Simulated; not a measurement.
# V_O (site 1) in K2MoO4 (C2/m): charge-transition levels and formation energies, part 2 of 2

Aim: at which Fermi levels does V_O (site 1) in K2MoO4 (C2/m) change its charge? The model is a cell of 56 host atoms with 1 O taken out.

Place-levels on PBEsol runs: charge-transition levels and formation energies with image-charge correction and potential alignment at the atomic sites.

So far. Step 3 (Placing the levels, PBEsol): Under PBEsol the gap is 4.33 eV, (+2/+1) 2.36, (+1/0) 2.45, (0/−1) 4.33 (with band filling) eV.

## Step 3: Placing the levels, PBEsol (continued)

Chemical potentials of the elements' reference phases, run alike. Formation energies (elemental references), with the Fermi level at the valence top and at the conduction bottom (gap 4.33 eV):

```tsv
charge	at valence top (eV)	at conduction bottom (eV)	correction included (eV)
+2	0.07	8.73	0.88
+1	2.43	6.76	0.16
0	4.88	4.88	0.00
−1	9.21	4.88	0.16
```

Fermi level (eV), lowest formation energy (eV) and a bar:
```
     0.00       0.07 
     0.39       0.86 #####
     0.79       1.64 ##########
     1.18       2.43 ###############
     1.57       3.21 ####################
     1.97       4.00 ########################
     2.36       4.79 #############################
     2.76       4.88 ##############################
     3.15       4.88 ##############################
     3.54       4.88 ##############################
     3.93       4.88 ##############################
     4.33       4.88 ##############################
```

## Step 4: place-levels, r2SCAN

r2SCAN on the same structure is run to see how far the result rests on the functional, though not on the errors that semilocal functionals share; the sampling changes too, to one point at (¼, ¼, ¼), so differences hold both changes.

Input file qm1_M1.r2scan/input.yaml:

```yaml
crystal:
  checkpoint: "../qm1_M1.relax.run"
  host: checkpoint
total_charge: -1
basis:
  ecutwfc: 500
  xc_grid: 2
hamiltonian:
  xc: r2scan
kpoints:
  mp_grid: { grid: [1, 1, 1], shift: [0.25, 0.25, 0.25] }
magnetization:
  spin_polarized: true
  initial_magnetization: 1
  spin_locking: { lock_magnetization: hard }
scf:
  occupations: { method: fermi_dirac, width: 0.01 }
  max_iter: 60
output:
  forces: true
  eigenvalues: true
  charged_corrections:
    epsilon: [2.71, 2.75, 2.72]
    static_epsilon: [[6.43, 0.0, -0.24], [0.0, 13.84, 0.0], [-0.24, 0.0, 5.46]]
    defect_position: [0.346946, 0.727723, 0.414362]
checkpoint:
  write: "../qm1_M1.r2scan.run"
  compress: false
  write_wavefunctions: false
  write_every: 100000
```

Wall time 2.6 min (4 threads of Arm Neoverse V2, shared host); peak memory 4.1 GiB; 9.9 min of CPU time.

Input file levels.r2scan.yaml:

```yaml
host:
  run: host.r2scan.run
  levels_from: { run: edges.r2scan.run }
states: [qm1_M1.r2scan.run, q0.r2scan.run, qp1_M1.r2scan.run, qp2.r2scan.run, qp2_M2.r2scan.run]
geometry_from:
  qm1_M1.r2scan.run: qm1_M1.relax.run
  q0.r2scan.run: q0.relax.run
  qp1_M1.r2scan.run: qp1_M1.relax.run
  qp2.r2scan.run: qp2.relax_smeared.run
  qp2_M2.r2scan.run: qp2_M2.relax_smeared.run
  host.r2scan.run: host.relax.run
chemical_potentials:
  O:
    energy: -565.983079
    dataset: "<sha256 of the dataset>"
```

The run is started by

```
> dft place-levels levels.r2scan.yaml -- --threads 4 --pin off --max-ram 7536MiB
```

Numbers of over 12 decimals in the logs are rounded to 6 here.

Log:

```text
(+2/+1) 2.440 eV above the valence edge, 2.321 eV under the conduction edge
(+1/0) 2.657 eV above the valence edge, 2.104 eV under the conduction edge
[...]
formation energy of charge +2: -0.121 eV with the Fermi level at the valence edge
formation energy of charge +1: +2.319 eV with the Fermi level at the valence edge
formation energy of charge 0: +4.976 eV with the Fermi level at the valence edge
formation energy of charge -1: +9.737 eV with the Fermi level at the valence edge
  edges by r2scan of host.levels_from (edges.r2scan.run), its mesh sampled to repeats of 29.99 Å (the valence edge +0.136 eV and the conduction edge -0.057 eV from those of the host's own run), gap 4.761 eV; the host is sampled to repeats of 9.64 Å
[... the lines on each state left out ...]
```

Elapsed: 0.28 s, on 4 threads.

Under r2SCAN the gap is 4.76 eV, (+2/+1) 2.44, (+1/0) 2.66, (0/−1) 4.76 (with band filling) eV; the stage before (PBEsol, at other k-points) gave a gap of 4.33 eV and levels within 0.43 eV of these.

## Step 5: What a wrong or other choice does

In this try the input is made faulty on purpose, to show what that does.

Another version of the file is tried.

levels.try0.yaml is levels.point.yaml with these lines changed:

```diff
-  run: host.point.run
+  run: qm1_M1.point.run
```

The run is started by

```
> dft place-levels levels.try0.yaml -- --threads 4 --pin off --max-ram 7536MiB
```

Log:

```text
Error: geometry_from (host.point.run): no state or end of a change is of that run, nor, for geometry_from, the host
```

It took 0.01 s on 4 threads of Arm Neoverse V2, shared host.

The change: a defect cell named as host.

No levels were formed: the file was rejected.

## Step 6: Another choice

In this try the input is made faulty on purpose, to show what that does.

Another version of the file is tried.

levels.try1.yaml is levels.point.yaml with these lines changed:

```diff
-  O:
-    energy: -558.282649
-    dataset: "<sha256 of the dataset>"
+  O: -558.282649
```

The run is started by

```
> dft place-levels levels.try1.yaml -- --threads 4 --pin off --max-ram 7536MiB
```

Log:

```text
Error: YAML parse error: error: line 13 column 3: chemical_potentials.O: expected a mapping of `energy` and `dataset` (the content sha256 that the runs behind the energy print of the element's pseudopotential file), got a number
  --> <input>:13:3
   |
11 |   host.point.run: host.relax.run
12 | chemical_potentials:
13 |   O: -558.282649
   |   ^ chemical_potentials.O: expected a mapping of `energy` and `dataset` (the content sha256 that the runs behind the energy print of the element's pseudopotential file), got a number
14 | epsilon: [2.71, 2.75, 2.72]
15 | static_epsilon:
   |
```

The job ended after 0.01 s (4 threads of Arm Neoverse V2, shared host).

The change: chemical potentials as bare numbers.

The command refused this file.

## Step 7: The ladder

Levels between neighbouring charges, in eV above each run's own valence top:

```tsv
	gap (eV)	(+2/+1)	(+1/0)	(0/−1)	CPU time a state at this stage (restarts are quicker than cold starts)
PBEsol, 2×2×2 shifted mesh	4.33	2.36	2.45	4.33	8.6 min
r2SCAN on PBEsol structures, (¼, ¼, ¼)	4.76	2.44	2.66	4.76	6.2 min
```

## Step 8: Outcome

| Property | Result |
| --- | --- |
| gap of the host | 4.33 eV (PBEsol) |
| level (plus 2/plus 1) | 2.36 eV above the valence top |
| level (plus 1/0) | 2.45 eV above the valence top |
| level (0/minus 1) | 4.33 eV above the valence top, at the conduction bottom (4.46 eV above the valence top without the band-filling term) |
| lowest of the charges placed, just above the valence top (0.02 eV) | +2 |
| lowest of the charges placed, just below the conduction bottom (0.02 eV) | 0 |
| lowest formation energy at mid-gap of the charges run, elemental references | 4.40 eV |

In words: Of the charges placed (−1, 0, +1 and +2), the lowest changes at 2.36 eV (+2/+1) and 2.45 eV (+1/0) above the valence top, in a gap of 4.33 eV. Charges above +2 were not placed, so these runs say nothing of levels that involve them. States placed: +2 at 0 μB and 2 μB; +1 at 1 μB; 0 at 0 μB; −1 at 1 μB. Other spin states or structures, where not listed, weren't placed. The program finds carriers beyond a band edge of the host and adds a band-filling term at charge −1 (-0.13 eV); steps to such a charge show no bound level, and a defect level inside a band would be read the same way. The program doubts the alignment of potentials for at least one state, a sign that the cell is small. What this leaves open: PBEsol makes the gap too small and tends to spread out bound carriers; where a gas molecule sets a chemical potential or the host's formation energy, its binding is uncorrected; force components of up to 0.13 eV/Å remain in a run at the final settings.

[Logs are printed without paths, hosts, clocks, repeated set-up lines and the standing remarks that a program may print on its own settings, such as how far it seeks lower states.]

[Hosts, paths, dates, database ids (printed as entryN), source tags and the programs' standing remarks are cut or masked in the printed files.]

[Where a table of states has a column of steps, it counts the stored structures, which are thinned; the runs took as many ionic steps or more.]

[A defect's name tells the site on which it was built; relaxed atoms can leave that site.]

[For some hosts the program warned that the k-mesh of the response run may be too coarse for force constants and the static dielectric constant; such warnings are not shown here.]
